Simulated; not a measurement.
# The hydrogen interstitial H_i (bond centre, by F) in KF (Fm-3m) at charge −1, part 2 of 2

One charge state (−1) of a hydrogen interstitial in KF (Fm-3m), run in a cell of 54 host atoms with 1 H put in.

Plane-wave PAW DFT, PBEsol and r2SCAN; relaxation and single points of a defect supercell at fixed charge in a uniform background.

So far: The structure; Relaxing the atoms, PBEsol.

## (3) Levels and charges at this geometry

Level of this step: plane-wave PAW DFT, PBEsol; single point of a charged defect supercell on the structure relaxed with PBEsol; PAW set soft_1.

The relaxed structure is kept and the sampling changed to a 2×2×2 shifted mesh. This run also reports how far each state near the gap is spread.

The sampling is now a 2×2×2 shifted mesh.

File qm1.point/input.yaml:

```yaml
crystal:
  checkpoint: "../qm1.relax.run"
  host: checkpoint
total_charge: -1
basis:
  ecutwfc: 420
  xc_grid: 2
hamiltonian:
  xc: pbesol
  pseudopotentials: { kind: paw, paw: { folder: soft_1 }, xc_functional: pbe }
kpoints:
  mp_grid: { grid: [2, 2, 2], shift: [0.5, 0.5, 0.5] }
scf:
  occupations: { method: fermi_dirac, width: 0.01 }
  max_iter: 60
output:
  forces: true
  eigenvalues: true
  charged_corrections:
    epsilon: 2.02
    static_epsilon: 6.21
    defect_position: [0.416667, 0.583333, 0.583333]
  eigenstates: { localisation: true }
  populations: true
  band_densities: [{ bands: [v1, v1] }, { bands: [c1, c1] }]
  write_density: true
  write_potential: true
  volumetric_format: npy
checkpoint:
  read: "../qm1.relax.run"
  write: "../qm1.point.run"
  compress: false
  write_wavefunctions: false
  write_every: 100000
```

Run with:

```console
$ dft run input.yaml --threads 4 --pin off --max-ram 7536MiB --backend cpu --events-out ev --progress --plain --runs-dir out
```

Numbers of over 12 decimals in the logs are rounded to 6 here.

Output:

```text
[...]
crystal.checkpoint: the structure is that of <dir>, a `relax` run, at its step 16: its result, under pbesol at a charge of -1 e; 55 atoms read, 0 with a starting moment; crystal.structure_sha256 for this input is
[...]
Crystal: 55 atoms, lattice volume = 1009.949 Å³
Basis set: ecut = 420 eV, 19795 PW (Γ), exchange–correlation on 160×160×160 points (8 copies of the dense FFT grid, shifted against one another)
Bands: 272, of which v1, the nominal top of the filled ones, is band 217 counted from 1 (216 counted from 0)
Symmetry: 1 space group operations
[...]
k-points: 4 of 8 (time reversal used)
[...]
SCF iter   6: F=-62623.551357 eV  HF=-62623.551357 eV  |F-HF|=5.20e-9  |Δ(HF+E_count)|=   2.10e-8  Δρ=1.52e-6  dr2=2.43e-8  ethr=2.30e-11  ⟨swp⟩=21.8  Hψ=8139  notcnv=0
SCF 1 converged in 6 iterations: F = -62623.551357 eV  dr2 = 2.43e-8
[...]
SCF converged after 6 iterations
Free energy (F): -62623.551357 eV
[...]
Internal energy: -62623.551357 eV  (E = F + TS)
E sigma→0 (E₀):  -62623.551357 eV
Fermi energy:    6.802779 eV
[...]
--- Forces (eV/Å), atoms counted from 1 ---
  atom   1  K     -0.00077601    -0.00033129     0.00074745
  atom   2  F      0.00112210     0.00122334    -0.00292096
  [... 13 atoms left out ...]
  atom  16  F      0.00133993    -0.00298263     0.00139965
  [... 11 atoms left out ...]
  atom  28  F     -0.00637287    -0.01031469     0.00800283
  atom  29  K      0.00696959     0.00713754     0.00562918
  atom  30  F      0.00565190     0.00681260     0.00617537
  [... 2 atoms left out ...]
  atom  33  K     -0.00001058     0.00206838    -0.00073540
  atom  34  F      0.00085383    -0.00164863     0.00285791
  atom  35  K     -0.00542179     0.00518306    -0.00548338
  [... 11 atoms left out ...]
  atom  47  K      0.00587544    -0.00203346    -0.00599301
  [... 3 atoms left out ...]
  atom  51  K      0.00033652     0.00048388    -0.00393096
  [... 3 atoms left out ...]
  atom  55  H     -0.00195051    -0.00102201     0.00275043
  max |Σ_I F_I| component: 4.29e-6 eV/Å
--- Charged-cell corrections in eV (Makov–Payne, q = -1.000 e, ε = 2.020 of the electrons, 6.210 with the ions) ---
[...]
E_corr1          = +1.026070  (monopole, q²α_M/2εL)
  F Makov-Payne    = n/a  (the rows are of the electrons' constant alone; dft place-levels tells what screens the charge)
[...]
--- Band table (eV) ---
[...]
[... further k-points left out ...]
--- Löwdin populations: 55 sites ---
  site symbol       q [e]
     0      K      8.1454
     1      F      7.7755
  [... 13 atoms left out ...]
    15      F      7.7754
  [... 11 atoms left out ...]
    27      F      7.7770
    28      K      8.1824
    29      F      7.7770
  [... 2 atoms left out ...]
    32      K      8.1458
    33      F      7.7754
    34      K      8.1823
  [... 11 atoms left out ...]
    46      K      8.1823
  [... 3 atoms left out ...]
    50      K      8.1457
  [... 3 atoms left out ...]
    54      H      1.6288
  spilling = 0.005409 (of n_electrons = 434.000000)
--- Band densities, each state counted as filled ---
  window                                       electrons  max residual (eV)  cut levels
  bands: [v1, v1]                               2.000000             2.2e-9           0
  bands: [c1, c1]                               2.000000             1.8e-4           0
```

Wall time 71 s (4 threads of Intel Xeon Platinum 8259CL at 2.50GHz (Skylake/Cascade Lake), shared host); peak memory 4.8 GiB.

The column dr2 measures how far the density is from self-consistency, as an energy; F and HF (Harris–Foulkes) agree once it is small.

Under PBEsol at a 2×2×2 shifted mesh the largest force component on this structure is 0.01 eV/Å.

States next to the filling edge at the first k-point, on the run's own zero (eigenstates.tsv). The participation number counts the atoms that a state is spread over, of 55; bands count from 0.

| spin | band | energy (eV) | occupation | participation | largest share on | share |
| --- | --- | --- | --- | --- | --- | --- |
| both | 211 | 1.690 | 2.00 | 4.1 | F12 | 0.33 |
| both | 212 | 1.696 | 2.00 | 3.9 | F12 | 0.33 |
| both | 213 | 1.766 | 2.00 | 2.1 | F30 | 0.67 |
| both | 214 | 1.782 | 2.00 | 2.9 | F28 | 0.49 |
| both | 215 | 1.786 | 2.00 | 2.7 | F12 | 0.54 |
| both | 216 | 5.670 | 2.00 | 1.9 | H55 | 0.72 |
| both | 217 | 7.912 | 0.00 | 53.9 | F4 | 0.02 |
| both | 218 | 9.165 | 0.00 | 52.7 | F4 | 0.03 |
| both | 219 | 9.725 | 0.00 | 47.5 | K35 | 0.04 |
| both | 220 | 9.726 | 0.00 | 47.5 | K47 | 0.04 |
| both | 221 | 9.799 | 0.00 | 43.6 | K3 | 0.05 |

Under PBEsol at the first k-point of a 2×2×2 shifted mesh, the highest filled state is spread over 2 of 55 atoms, and the lowest empty one, 2.24 eV above it, is spread over 54 of 55 atoms.

Löwdin populations of the atoms near the centre, and their excess over far atoms of the same element, which can also hold differences between inequivalent host sites (the log counts sites from 0):

| atom | distance from the centre (Å) | electrons | excess |
| --- | --- | --- | --- |
| K35 | 1.34 | 8.182 | 0.037 |
| F28 | 1.58 | 7.777 | 0.001 |
| H55 | 1.85 | 1.629 | - |
| K47 | 2.94 | 8.182 | 0.037 |
| K29 | 2.95 | 8.182 | 0.037 |
| K51 | 3.01 | 8.146 | 0.000 |
| K33 | 3.01 | 8.146 | 0.000 |
| F34 | 3.03 | 7.775 | 0.000 |

Smooth density of the highest filled band in the bc plane at fractional x = 0.417, through the centre, with atoms of H within 0.45 Å of it.

Ten steps, logarithmic in the rise over the least value, from '0' (0.0 Å⁻³) to '9' (1.3 Å⁻³), each cell a mean:
```
00000000000000000000000000000000
00000000000000000000000000000000
00000000012221000000000000000000
00000000123454310000000000000000
00000000124677542000000000000000
00000000024689864200000000000000
00000000002579975310000000000000
00000000000246665310000000000000
00000000000012343210000000000000
00000000000000111100000000000000
00000000000000000000000000000000
00000000000000000000000000000000
00000000000000000000000000000000
00000000000000000000000000000000
00000000000000000000000000000000
00000000000000000000000000000000
00000000000000000000000000000000
00000000000000000000000000000000
00000000000000000000000000000000
00000000000000000000000000000000
00000000000000000000000000000000
00000000000000000000000000000000
00000000000000000000000000000000
00000000000000000000000000000000
```
Columns run along b (11.3 Å), rows up along c (11.3 Å). Atoms in or near the plane, at fractional coordinates: H at (0.42, 0.75).

Smooth density of the lowest empty band in the bc plane at fractional x = 0.417, through the centre, with atoms of H within 0.45 Å of it.

Values in units of 1e-2 Å⁻³, 13 rows by 16 columns, each cell a mean:
```
0.0 0.1 0.1 0.1 0.0 0.0 0.1 0.1 0.1 0.0 0.0 0.1 0.2 0.2 0.1 0.0
0.1 0.1 0.0 0.0 0.0 0.1 0.1 0.0 0.0 0.0 0.1 0.1 0.1 0.0 0.1 0.1
0.2 0.2 0.1 0.1 0.0 0.3 0.9 0.3 0.0 0.1 0.1 0.2 0.2 0.1 0.1 0.2
0.2 0.3 0.2 0.1 0.0 0.1 1.1 1.0 0.1 0.0 0.1 0.2 0.3 0.2 0.1 0.1
0.1 0.2 0.2 0.1 0.0 0.0 0.1 0.2 0.1 0.0 0.0 0.1 0.2 0.2 0.1 0.0
0.1 0.1 0.1 0.1 0.1 0.1 0.1 0.0 0.0 0.1 0.1 0.1 0.1 0.1 0.1 0.1
0.3 0.3 0.2 0.1 0.1 0.2 0.2 0.1 0.1 0.1 0.2 0.2 0.2 0.1 0.1 0.2
0.4 0.4 0.4 0.2 0.1 0.2 0.3 0.2 0.1 0.0 0.1 0.3 0.3 0.3 0.1 0.2
0.2 0.3 0.3 0.2 0.0 0.1 0.2 0.2 0.2 0.0 0.0 0.1 0.3 0.3 0.1 0.0
0.1 0.1 0.1 0.1 0.1 0.0 0.1 0.1 0.1 0.1 0.1 0.1 0.1 0.1 0.1 0.1
0.2 0.2 0.1 0.0 0.1 0.2 0.2 0.1 0.0 0.1 0.2 0.3 0.2 0.1 0.0 0.2
0.3 0.3 0.2 0.1 0.1 0.2 0.3 0.2 0.1 0.1 0.2 0.4 0.4 0.2 0.1 0.2
0.2 0.2 0.3 0.2 0.1 0.1 0.2 0.2 0.1 0.1 0.1 0.3 0.4 0.3 0.1 0.1
```
Columns run along b (11.3 Å), rows up along c (11.3 Å). Atoms in or near the plane, at fractional coordinates: H at (0.42, 0.75).

Electrostatic potential energy in the bc plane at fractional x = 0.417, through the centre, with atoms of H within 0.45 Å of it. With pseudopotentials it is smooth inside the atoms' cores, unlike the true potential.

Ten even steps from '_' (-11 eV) to '@' (10 eV), each cell a mean:
```
..++%%@@@@@@%%##==____::**%%@@@@@@%%##--____--##%%@@@@%%##++..__
::++##@@@@@@@@%%##==::::++%%@@@@@@@@%%**==::--**%%@@@@@@%%##++::
**##%%@@@@@@@@@@@@%%######%%@@@@@@@@@@%%%%##**##%%@@@@%%@@@@%%##
%%%%%%@@@@@@@@@@@@@@@@@@@@@@@@@@@@@@@@@@@@%%%%%%%%@@@@####@@@@@@
@@%%@@@@@@@@@@@@@@@@@@@@%%%%@@@@@@@@@@@@@@@@@@%%@@@@@@@@@@@@@@@@
%%%%@@@@@@@@@@%%@@@@@@@@--__==@@@@@@@@%%%%@@@@@@@@@@@@%%%%%%%%%%
##%%%%%%%%%%%%##****%%@@%%--::%%@@%%##****##%%%%%%%%%%%%##******
++##%%%%@@%%##**--..--**%%@@@@@@@@%%**::..==**%%%%@@%%%%**==..::
__++##%%@@@@%%##==____::**@@@@@@@@@@**::____--##%%@@@@%%##++..__
..==##%%@@@@@@%%##==..::++%%@@@@@@@@%%**--..--**%%@@@@@@%%##++::
****##%%@@@@%%@@%%##****##%%@@@@@@@@@@%%##****##%%@@@@%%@@@@%%##
%%%%%%%%@@@@##%%@@@@%%%%%%%%@@@@@@@@@@@@@@%%%%%%%%@@@@%%%%@@@@%%
@@%%%%@@@@@@@@@@@@@@@@%%%%%%@@@@@@@@@@@@@@@@@@%%%%@@@@@@@@@@@@@@
%%%%%%%%%%@@%%%%%%%%%%%%%%@@@@@@@@@@%%@@@@@@@@@@@@%%%%%%%%%%%%%%
##%%%%%%%%%%%%##****##%%%%%%@@%%%%%%######%%%%%%@@%%%%%%##****##
++##%%%%@@%%##**--..--++##%%@@@@%%##**--::==##%%%%@@%%%%**==..::
..++##%%@@@@%%##==____::**%%@@@@@@%%**::____==##%%@@@@%%##++..__
..==##%%@@@@@@%%##==..::++##@@@@@@@@%%**--..--**%%@@@@@@%%##++::
****##%%@@%%%%@@%%##******%%%%@@%%%%@@%%##****##%%@@@@%%@@@@%%##
%%%%%%%%@@@@##%%@@@@%%%%%%%%@@@@%%##@@@@@@%%%%%%%%@@@@####@@@@%%
@@%%%%%%@@@@@@@@@@@@@@%%%%%%@@@@@@@@@@@@@@@@%%%%%%@@@@@@@@@@@@@@
@@@@%%%%@@@@%%%%%%%%%%%%%%%%@@@@@@%%%%%%%%%%%%%%%%%%%%%%%%%%%%%%
%%%%@@@@%%%%%%##****##%%%%%%@@%%%%%%##****##%%%%%%%%%%%%##****##
++##%%@@@@%%%%**--..--**##%%@@@@%%##++::..==**%%%%%%%%%%**==::::
```
Columns run along b (11.3 Å; values clipped at the 3rd and 97th percentile), rows up along c (11.3 Å). Atoms in or near the plane, at fractional coordinates: H at (0.42, 0.75).

## (4) Single point on the relaxed structure, r2SCAN

r2SCAN on the same structure is run to see how far the result rests on the functional, though not on the errors that semilocal functionals share; the sampling changes too, to one point at (¼, ¼, ¼), so differences hold both changes. This run also reports how far each state near the gap is spread.

The sampling is now one point at (¼, ¼, ¼).

File qm1.r2scan/input.yaml:

```yaml
crystal:
  checkpoint: "../qm1.relax.run"
  host: checkpoint
total_charge: -1
basis:
  ecutwfc: 500
  xc_grid: 2
hamiltonian:
  xc: r2scan
  pseudopotentials: { kind: paw, paw: { folder: soft_1 } }
kpoints:
  mp_grid: { grid: [1, 1, 1], shift: [0.25, 0.25, 0.25] }
scf:
  occupations: { method: fermi_dirac, width: 0.01 }
  max_iter: 60
output:
  forces: true
  eigenvalues: true
  charged_corrections:
    epsilon: 2.02
    static_epsilon: 6.21
    defect_position: [0.416667, 0.583333, 0.583333]
  eigenstates: { localisation: true }
  populations: true
  band_densities: [{ bands: [v1, v1] }, { bands: [c1, c1] }]
  write_density: true
  write_potential: true
  volumetric_format: npy
checkpoint:
  write: "../qm1.r2scan.run"
  compress: false
  write_wavefunctions: false
  write_every: 100000
```

Output:

```text
[...]
Crystal: 55 atoms, lattice volume = 1009.949 Å³
Basis set: ecut = 500 eV, 25749 PW (Γ), exchange–correlation on 180×180×180 points (8 copies of the dense FFT grid, shifted against one another)
Bands: 272, of which v1, the nominal top of the filled ones, is band 217 counted from 1 (216 counted from 0)
Symmetry: 1 space group operations
[...]
k-points: 1
[...]
SCF iter   1: F=—  HF=-63672.229317 eV  |F-HF|=—  |Δ(HF+E_count)|=         —  Δρ=1.79e-1  dr2=2.81e2  dr2_τ=5.85e0  ethr=3.10e-3  ⟨swp⟩=7.0  Hψ=1133  notcnv=0  defer=28
[...]
SCF iter  11: F=-63597.982667 eV  HF=-63597.982667 eV  |F-HF|=3.73e-9  |Δ(HF+E_count)|=   5.28e-8  Δρ=1.36e-6  dr2=1.76e-8  dr2_τ=1.57e-9  ethr=2.30e-11  ⟨swp⟩=7.0  Hψ=1412  notcnv=0
SCF 1 converged in 11 iterations: F = -63597.982667 eV  dr2 = 1.76e-8
[...]
SCF converged after 11 iterations
Free energy (F): -63597.982667 eV
[...]
[... 3 atoms left out ...]
  atom  55  H     -0.00184787    -0.00042579     0.00340661
  max |Σ_I F_I| component: 1.48e-2 eV/Å
[...]
E_corr1          = +1.026070  (monopole, q²α_M/2εL)
[...]
--- Band table (eV) ---
[...]
--- Löwdin populations: 55 sites ---
  site symbol       q [e]
     0      K      8.1337
     1      F      7.7970
  [... 13 atoms left out ...]
    15      F      7.7970
  [... 11 atoms left out ...]
    27      F      7.7981
    28      K      8.1661
    29      F      7.7982
  [... 2 atoms left out ...]
    32      K      8.1338
    33      F      7.7970
    34      K      8.1649
  [... 11 atoms left out ...]
    46      K      8.1648
  [... 3 atoms left out ...]
    50      K      8.1342
  [... 3 atoms left out ...]
    54      H      1.6706
  spilling = 0.004764 (of n_electrons = 434.000000)
--- Band densities, each state counted as filled ---
  window                                       electrons  max residual (eV)  cut levels
  bands: [v1, v1]                               2.000000             1.3e-9           0
  bands: [c1, c1]                               2.000000             4.4e-4           0
[key lines of the parts left out:]
Fermi energy:    6.890534 eV
```

It took 52 s on 4 threads; peak memory 2.5 GiB; 3.2 min of CPU time.

Under r2SCAN at one point at (¼, ¼, ¼) the largest force component on this structure is 0.03 eV/Å.

Under r2SCAN at one point at (¼, ¼, ¼), the highest filled state is spread over 2 of 55 atoms, and the lowest empty one, 2.72 eV above it, is spread over 54 of 55 atoms.

Smooth density of the highest filled band in the bc plane at fractional x = 0.417, through the centre, with atoms of H within 0.45 Å of it.

Values in units of 1e-1 Å⁻³, 13 rows by 16 columns, each cell a mean:
```
0.0 0.0 0.0 0.0 0.0 0.0 0.0 0.0 0.0 0.0 0.0 0.0 0.0 0.0 0.0 0.0
0.0 0.0 0.0 0.0 0.1 0.4 0.4 0.1 0.0 0.0 0.0 0.0 0.0 0.0 0.0 0.0
0.0 0.0 0.0 0.0 0.2 1.7 5.0 1.9 0.2 0.0 0.0 0.0 0.0 0.0 0.0 0.0
0.0 0.0 0.0 0.0 0.0 0.9 6.6 5.7 0.9 0.0 0.0 0.0 0.0 0.0 0.0 0.0
0.0 0.0 0.0 0.0 0.0 0.1 0.5 1.1 0.6 0.1 0.0 0.0 0.0 0.0 0.0 0.0
0.0 0.0 0.0 0.0 0.0 0.0 0.0 0.0 0.1 0.0 0.0 0.0 0.0 0.0 0.0 0.0
0.0 0.0 0.0 0.0 0.0 0.0 0.0 0.0 0.0 0.0 0.0 0.0 0.0 0.0 0.0 0.0
0.0 0.0 0.0 0.0 0.0 0.0 0.0 0.0 0.0 0.0 0.0 0.0 0.0 0.0 0.0 0.0
0.0 0.0 0.0 0.0 0.0 0.0 0.0 0.0 0.0 0.0 0.0 0.0 0.0 0.0 0.0 0.0
0.0 0.0 0.0 0.0 0.0 0.0 0.0 0.0 0.0 0.0 0.0 0.0 0.0 0.0 0.0 0.0
0.0 0.0 0.0 0.0 0.0 0.0 0.0 0.0 0.0 0.0 0.0 0.0 0.0 0.0 0.0 0.0
0.0 0.0 0.0 0.0 0.0 0.0 0.0 0.0 0.0 0.0 0.0 0.0 0.0 0.0 0.0 0.0
0.0 0.0 0.0 0.0 0.0 0.0 0.0 0.0 0.0 0.0 0.0 0.0 0.0 0.0 0.0 0.0
```
Columns run along b (11.3 Å), rows up along c (11.3 Å). Atoms in or near the plane, at fractional coordinates: H at (0.42, 0.75).

From the caveats of place-levels on the PBEsol run of this state at a 2×2×2 shifted mesh, each cut to its opening words:

- charge −1: its alignment with the host at atomic sites is doubtful: the cell is too small to show whether the defect's potential has decayed: take a larger one

## (5) Outcome

```
charge                                                                     : −1
total moment                                                               : none, the run has no spin polarisation
energy gained in the first finished relaxation of this state as set up     : 6.04 eV, from the start as set up
largest displacement from the places given at the start (PBEsol)           : 1.84 Å
neighbours of H55 (PBEsol)                                                 : K 2.30, K 2.30, K 2.30, K 2.30, F 2.68, F 2.68, F 2.68, F 2.68 Å
correction by place-levels, image charge and alignment (PBEsol)            : 0.30 eV
highest filled state at the first k-point (PBEsol, 2×2×2 shifted mesh)     : spread over 2 of 55 atoms
lowest empty state at the first k-point (PBEsol, 2×2×2 shifted mesh)       : 2.24 eV above it, spread over 54 of 55 atoms
highest filled state at the first k-point (r2SCAN, one point at (¼, ¼, ¼)) : spread over 2 of 55 atoms
lowest empty state at the first k-point (r2SCAN, one point at (¼, ¼, ¼))   : 2.72 eV above it, spread over 54 of 55 atoms
```

At charge −1 the cell relaxes by 6.04 eV from its start (a figure that depends in part on that start) in its first finished relaxation; after the last one (PBEsol) atoms stand up to 1.84 Å from the places given at the start; at the first k-point (PBEsol, 2×2×2 shifted mesh) the highest filled state is spread over 2 of 55 atoms and the lowest empty one lies 2.24 eV above it. place-levels (PBEsol) holds charge −1 at 0 μB, and puts (0/−1) at 4.19 eV (no change of the lowest state) above the valence top, with a gap of 6.15 eV. The energy fell by 6.042 eV from the randomly displaced start; against the sites as typed, H55 ends farthest off, by 1.84 Å, once the mean shift is taken out. H55 ends 1.85 Å from where it was put, so the defect's name tells the start alone. Against a neutral run at the same places, place-levels reads the difference in charge as narrow (0.82 Å where it is widest against the cell, wide from 1.59 Å); the carrier so read can be that of either run. Keep in mind (PBEsol results): PBEsol makes the gap too small and tends to spread out bound carriers.

[Logs are printed without paths, hosts, clocks, repeated set-up lines and the standing remarks that a program may print on its own settings, such as how far it seeks lower states.]

[Hosts, paths, dates, database ids (printed as entryN), source tags and the programs' standing remarks are cut or masked in the printed files.]

[A defect's name tells the site on which it was built; relaxed atoms can leave that site.]

[For some hosts the program warned that the k-mesh of the response run may be too coarse for force constants and the static dielectric constant; such warnings are not shown here.]
